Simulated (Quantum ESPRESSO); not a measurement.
## Band extrema and thermoelectric coefficients of KBr

How do electrons and holes move in KBr? Find the band edges, their curvature and the transport coefficients against doping.

Main program and level: Quantum ESPRESSO 7.5; DFT LDA, scalar-relativistic, plane waves, PseudoDojo norm-conserving pseudopotentials.

## (1) The starting structure

It takes space group Pm-3m (No. 221, cubic). Conventional cell: a = 4.043 Å, b = 4.043 Å, c = 4.043 Å, α = 90.00°, β = 90.00°, γ = 90.00°. K has 8 Br at 3.50 Å nearest. Nearest to Br lie 8 K at 3.50 Å. Farther neighbours and most contacts between anions are not listed.

## (2) A first look on a coarse mesh

A coarse mesh with broad smearing shows cheaply whether there is a gap and how far the cell is from rest. The later settings follow from it.

Contents of probe.in:

```
&CONTROL
  calculation = 'scf'
  prefix      = 'x'
  outdir      = './tmp'
  pseudo_dir  = './pseudo'
  tprnfor     = .true.
  tstress     = .true.
  verbosity   = 'high'
/
&SYSTEM
  ibrav       = 0
  nat         = 2
  ntyp        = 2
  ecutwfc     = 72.0
  occupations = 'smearing'
  smearing    = 'gaussian'
  degauss     = 0.01
/
&ELECTRONS
  conv_thr         = 1.0d-07
  mixing_beta      = 0.7
  electron_maxstep = 100
/
ATOMIC_SPECIES
 K      39.0983  K.upf
 Br     79.9040  Br.upf
CELL_PARAMETERS angstrom
     4.043499000    0.000000000    0.000000000
     0.000000000    4.043499000    0.000000000
     0.000000000    0.000000000    4.043499000
ATOMIC_POSITIONS crystal
 K      0.000000000   0.000000000   0.000000000
 Br     0.500000000   0.500000000   0.500000000
K_POINTS automatic
 4 4 4 0 0 0
```

Command:

```sh
$ OMP_NUM_THREADS=1 mpirun -n 4 pw.x -nk 4 -in probe.in > probe.out
```

The log of the run:

```text
Program PWSCF v.7.5

     This program is part of the open-source Quantum ESPRESSO suite
     for quantum simulation of materials; please cite
         "P. Giannozzi et al., J. Phys.:Condens. Matter 21 395502 (2009);
         "P. Giannozzi et al., J. Phys.:Condens. Matter 29 465901 (2017);
         "P. Giannozzi et al., J. Chem. Phys. 152 154105 (2020);
     in publications or presentations arising from this work. More details at

     Message from routine setup:
     using ibrav=0 with symmetry is DISCOURAGED, use correct ibrav instead

     G-vector sticks info
     --------------------
     sticks:   dense  smooth     PW     G-vecs:    dense   smooth      PW
     Sum        1353    1353    401                36785    36785    5887

     Using Slab Decomposition

     bravais-lattice index     =            0
     lattice parameter (alat)  =       7.6411  a.u.
     unit-cell volume          =     446.1374 (a.u.)^3
     number of atoms/cell      =            2
     number of atomic types    =            2
     number of electrons       =        16.00
     number of Kohn-Sham states=           12
     kinetic-energy cutoff     =      72.0000  Ry
     charge density cutoff     =     288.0000  Ry
     scf convergence threshold =      1.0E-07
     mixing beta               =       0.7000
     number of iterations used =            8  plain     mixing
     Exchange-correlation= SLA  PW   NOGX NOGC
                           (   1   4   0   0   0   0   0)

     celldm(1)=   7.641106  celldm(2)=   0.000000  celldm(3)=   0.000000
     celldm(4)=   0.000000  celldm(5)=   0.000000  celldm(6)=   0.000000

     crystal axes: (cart. coord. in units of alat)
               a(1) = (   1.000000   0.000000   0.000000 )
               a(2) = (   0.000000   1.000000   0.000000 )
               a(3) = (   0.000000   0.000000   1.000000 )

     reciprocal axes: (cart. coord. in units 2 pi/alat)
               b(1) = (  1.000000  0.000000  0.000000 )
               b(2) = (  0.000000  1.000000  0.000000 )
               b(3) = (  0.000000  0.000000  1.000000 )

     PseudoPot. # 1 for K  read from file:
     ./pseudo/K.upf
     Pseudo is Norm-conserving + core correction, Zval =  9.0
     Using radial grid of 2170 points,  6 beta functions with:
                l(1) =   0
                l(2) =   0
                l(3) =   1
                l(4) =   1
                l(5) =   2
                l(6) =   2

     PseudoPot. # 2 for Br read from file:
     ./pseudo/Br.upf
     Pseudo is Norm-conserving + core correction, Zval =  7.0
     Using radial grid of 1084 points,  6 beta functions with:
                l(1) =   0
                l(2) =   0
                l(3) =   1
                l(4) =   1
                l(5) =   2
                l(6) =   2

     atomic species   valence    mass     pseudopotential
     K                 9.00    39.09830     K ( 1.00)
     Br                7.00    79.90400     Br( 1.00)

     48 Sym. Ops., with inversion, found

                                    s                        frac. trans.

      isym =  1     identity

 cryst.   s( 1) = (     1          0          0      )
                  (     0          1          0      )
                  (     0          0          1      )

 cart.    s( 1) = (  1.0000000  0.0000000  0.0000000 )
                  (  0.0000000  1.0000000  0.0000000 )
                  (  0.0000000  0.0000000  1.0000000 )

      isym =  2     180 deg rotation - cart. axis [0,0,1]

 cryst.   s( 2) = (    -1          0          0      )
                  (     0         -1          0      )
                  (     0          0          1      )

 cart.    s( 2) = ( -1.0000000  0.0000000  0.0000000 )
                  (  0.0000000 -1.0000000  0.0000000 )
                  (  0.0000000  0.0000000  1.0000000 )

      isym =  3     180 deg rotation - cart. axis [0,1,0]

 cryst.   s( 3) = (    -1          0          0      )
                  (     0          1          0      )
                  (     0          0         -1      )

 cart.    s( 3) = ( -1.0000000  0.0000000  0.0000000 )
                  (  0.0000000  1.0000000  0.0000000 )
                  (  0.0000000  0.0000000 -1.0000000 )

      isym =  4     180 deg rotation - cart. axis [1,0,0]

 cryst.   s( 4) = (     1          0          0      )
                  (     0         -1          0      )
                  (     0          0         -1      )

 cart.    s( 4) = (  1.0000000  0.0000000  0.0000000 )
                  (  0.0000000 -1.0000000  0.0000000 )
                  (  0.0000000  0.0000000 -1.0000000 )

      isym =  5     180 deg rotation - cart. axis [1,1,0]

 cryst.   s( 5) = (     0          1          0      )
[...]
cart.    s( 5) = (  0.0000000  1.0000000  0.0000000 )
[...]
isym =  6     180 deg rotation - cart. axis [1,-1,0]

 cryst.   s( 6) = (     0         -1          0      )
[...]
cart.    s( 6) = (  0.0000000 -1.0000000  0.0000000 )
[...]
isym =  7      90 deg rotation - cart. axis [0,0,-1]

 cryst.   s( 7) = (     0         -1          0      )
[...]
cart.    s( 7) = (  0.0000000  1.0000000  0.0000000 )
[...]
isym =  8      90 deg rotation - cart. axis [0,0,1]

 cryst.   s( 8) = (     0          1          0      )
[...]
cart.    s( 8) = (  0.0000000 -1.0000000  0.0000000 )
[...]
isym =  9     180 deg rotation - cart. axis [1,0,1]

 cryst.   s( 9) = (     0          0          1      )
[...]
cart.    s( 9) = (  0.0000000  0.0000000  1.0000000 )
[...]
isym = 10     180 deg rotation - cart. axis [-1,0,1]

 cryst.   s(10) = (     0          0         -1      )
[...]
cart.    s(10) = (  0.0000000  0.0000000 -1.0000000 )
[...]
isym = 11      90 deg rotation - cart. axis [0,1,0]

 cryst.   s(11) = (     0          0         -1      )
[...]
cart.    s(11) = (  0.0000000  0.0000000  1.0000000 )
[...]
isym = 12      90 deg rotation - cart. axis [0,-1,0]

 cryst.   s(12) = (     0          0          1      )
[...]
cart.    s(12) = (  0.0000000  0.0000000 -1.0000000 )
[...]
isym = 13     180 deg rotation - cart. axis [0,1,1]

 cryst.   s(13) = (    -1          0          0      )
[...]
cart.    s(13) = ( -1.0000000  0.0000000  0.0000000 )
[...]
------------------
     ethr =  2.08E-09,  avg # of iterations =  2.7

     End of self-consistent calculation

          k = 0.0000 0.0000 0.0000 (  4625 PWs)   bands (ev):

   -26.2644 -10.7861  -9.8799  -9.8799  -9.8799   1.7977   1.7977   1.7977
     5.5344   7.6535   7.6535  11.5384

     occupation numbers
     1.0000   1.0000   1.0000   1.0000   1.0000   1.0000   1.0000   1.0000
     0.0000   0.0000   0.0000   0.0000

          k = 0.0000 0.0000 0.2500 (  4609 PWs)   bands (ev):

   -26.2589 -10.8520  -9.8695  -9.8695  -9.8075   0.7704   1.8104   1.8104
     6.7567   8.1183   8.7572  11.4030

     occupation numbers
     1.0000   1.0000   1.0000   1.0000   1.0000   1.0000   1.0000   1.0000
     0.0000   0.0000   0.0000   0.0000

          k = 0.0000 0.0000-0.5000 (  4636 PWs)   bands (ev):

   -26.2534 -10.9177  -9.8591  -9.8591  -9.7305   0.0452   1.8223   1.8223
     8.2045   8.9632   9.4137  10.7810

     occupation numbers
     1.0000   1.0000   1.0000   1.0000   1.0000   1.0000   1.0000   1.0000
     0.0000   0.0000   0.0000   0.0000

          k = 0.0000 0.2500 0.2500 (  4587 PWs)   bands (ev):

   -26.2536 -10.8021  -9.9563  -9.8604  -9.7867   0.8110   1.1280   1.8742
     7.4973   8.3879   9.4569  10.9576

     occupation numbers
     1.0000   1.0000   1.0000   1.0000   1.0000   1.0000   1.0000   1.0000
     0.0000   0.0000   0.0000   0.0000

          k = 0.0000 0.2500-0.5000 (  4612 PWs)   bands (ev):

   -26.2483 -10.7650  -9.9469  -9.8512  -9.8466   0.3283   1.1681   1.9397
     7.9352   8.4405  10.0567  10.5996

     occupation numbers
     1.0000   1.0000   1.0000   1.0000   1.0000   1.0000   1.0000   1.0000
     0.0000   0.0000   0.0000   0.0000

          k = 0.0000-0.5000-0.5000 (  4540 PWs)   bands (ev):

   -26.2431 -10.5429 -10.0322 -10.0322  -9.8433   0.6453   0.6453   2.0661
     6.9721   8.2999   9.9163  11.9597

     occupation numbers
     1.0000   1.0000   1.0000   1.0000   1.0000   1.0000   1.0000   1.0000
     0.0000   0.0000   0.0000   0.0000

          k = 0.2500 0.2500 0.2500 (  4602 PWs)   bands (ev):

   -26.2484 -10.7221  -9.9425  -9.9425  -9.8085   0.9742   1.1387   1.1387
     8.3760   9.1966   9.1966   9.8627

     occupation numbers
     1.0000   1.0000   1.0000   1.0000   1.0000   1.0000   1.0000   1.0000
     0.0000   0.0000   0.0000   0.0000

          k = 0.2500 0.2500-0.5000 (  4610 PWs)   bands (ev):

   -26.2433 -10.6434  -9.9394  -9.9286  -9.9113   0.4750   1.1484   1.2603
     8.3514   8.9358   9.4083  10.2312

     occupation numbers
     1.0000   1.0000   1.0000   1.0000   1.0000   1.0000   1.0000   1.0000
     0.0000   0.0000   0.0000   0.0000

          k = 0.2500-0.5000-0.5000 (  4588 PWs)   bands (ev):

   -26.2382 -10.4822 -10.0148 -10.0148  -9.9211   0.6253   0.6253   1.2405
     7.8413   9.4887   9.4887   9.8322

     occupation numbers
     1.0000   1.0000   1.0000   1.0000   1.0000   1.0000   1.0000   1.0000
     0.0000   0.0000   0.0000   0.0000

          k =-0.5000-0.5000-0.5000 (  4632 PWs)   bands (ev):

   -26.2333 -10.4195  -9.9972  -9.9972  -9.9972   0.6036   0.6036   0.6036
     9.1691   9.1691   9.1691  11.2293

     occupation numbers
     1.0000   1.0000   1.0000   1.0000   1.0000   1.0000   1.0000   1.0000
     0.0000   0.0000   0.0000   0.0000

     the Fermi energy is     3.0840 ev

!    total energy              =     -91.65473732 Ry
     estimated scf accuracy    <       0.00000008 Ry
     smearing contrib. (-TS)   =      -0.00000000 Ry
     internal energy E=F+TS    =     -91.65473732 Ry

     The total energy is F=E-TS. E is the sum of the following terms:
     one-electron contribution =     -24.52935318 Ry
     hartree contribution      =      17.18061756 Ry
     xc contribution           =     -22.81063398 Ry
     ewald contribution        =     -61.49536773 Ry

     convergence has been achieved in   6 iterations

     Forces acting on atoms (cartesian axes, Ry/au):

     atom    1 type  1   force =     0.00000000    0.00000000    0.00000000
     atom    2 type  2   force =     0.00000000    0.00000000    0.00000000
     The non-local contrib.  to forces
     atom    1 type  1   force =     0.00000000    0.00000000    0.00000000
     atom    2 type  2   force =     0.00000000    0.00000000    0.00000000
     The ionic contribution  to forces
     atom    1 type  1   force =    -0.00000000   -0.00000000   -0.00000000
     atom    2 type  2   force =     0.00000000    0.00000000    0.00000000
     The local contribution  to forces
     atom    1 type  1   force =    -0.00000000    0.00000000    0.00000000
     atom    2 type  2   force =     0.00000000    0.00000000    0.00000000
     The core correction contribution to forces
     atom    1 type  1   force =    -0.00000000   -0.00000000   -0.00000000
     atom    2 type  2   force =     0.00000000    0.00000000   -0.00000000
     The Hubbard contrib.    to forces
     atom    1 type  1   force =     0.00000000    0.00000000    0.00000000
     atom    2 type  2   force =     0.00000000    0.00000000    0.00000000
     The SCF correction term to forces
     atom    1 type  1   force =     0.00000000   -0.00000000    0.00000000
     atom    2 type  2   force =    -0.00000000   -0.00000000   -0.00000000

     Total force =     0.000000     Total SCF correction =     0.000000

     Computing stress (Cartesian axis) and pressure

          total   stress  (Ry/bohr**3)                   (kbar)     P=      -26.20
  -0.00017811   0.00000000   0.00000000          -26.20        0.00        0.00
   0.00000000  -0.00017811   0.00000000            0.00      -26.20        0.00
   0.00000000   0.00000000  -0.00017811            0.00        0.00      -26.20

     kinetic stress (kbar)   6432.48      0.00      0.00
                                0.00   6432.48      0.00
                                0.00      0.00   6432.48

     local   stress (kbar)  -5530.92     -0.00     -0.00
                               -0.00  -5530.92      0.00
                               -0.00      0.00  -5530.92

     nonloc. stress (kbar)   5841.39      0.00      0.00
                                0.00   5841.39      0.00
                                0.00      0.00   5841.39

     hartree stress (kbar)   1888.32     -0.00      0.00
                               -0.00   1888.32     -0.00
                                0.00     -0.00   1888.32

     exc-cor stress (kbar)   1212.99      0.00      0.00
                                0.00   1212.99      0.00
                                0.00      0.00   1212.99

     corecor stress (kbar)  -3111.50     -0.00      0.00
                               -0.00  -3111.50      0.00
                                0.00      0.00  -3111.50

     ewald   stress (kbar)  -6758.96     -0.00     -0.00
                               -0.00  -6758.96     -0.00
                               -0.00     -0.00  -6758.96

     hubbard stress (kbar)      0.00      0.00      0.00
                                0.00      0.00      0.00
                                0.00      0.00      0.00

     DFT-D   stress (kbar)      0.00      0.00      0.00
[...]
XDM     stress (kbar)      0.00      0.00      0.00
[...]
dft-nl  stress (kbar)      0.00      0.00      0.00
                                0.00      0.00      0.00
                                0.00      0.00      0.00

     TS-vdW  stress (kbar)      0.00      0.00      0.00
                                0.00      0.00      0.00
                                0.00      0.00      0.00

     MDB     stress (kbar)      0.00      0.00      0.00
                                0.00      0.00      0.00
                                0.00      0.00      0.00

     3D-RISM stress (kbar)      0.00      0.00      0.00
                                0.00      0.00      0.00
                                0.00      0.00      0.00

     Writing all to output data dir ./tmp/x.save/ :
     XML data file, charge density, pseudopotentials, collected wavefunctions

   JOB DONE.
```

The job ended after 3.3 s (4 MPI ranks of Arm Neoverse V1, shared host; peak memory 0.08 GiB).

A gap read on the k-mesh alone can miss the band edges.

Numbers from this step:

```yaml
free_energy: -1247.0262 eV
energy_per_atom: -623.5131 eV
volume_per_atom: 33.06 Å³
pressure: -2.62 GPa
gap_on_the_ground_state_mesh: 3.468 eV
```

The cell starts stretched (-2.6 GPa), and the mesh shows a gap of 3.47 eV.

(Continued in part 2 of 5.)

[Launcher and loader lines and one remark on files are left out of these logs.]

[Logs are printed without paths, hosts, clocks, repeated set-up lines and the standing remarks that a program may print on its own settings, such as how far it seeks lower states.]

[Hosts, paths, dates, database ids (printed as entryN), source tags and the programs' standing remarks are cut or masked in the printed files.]
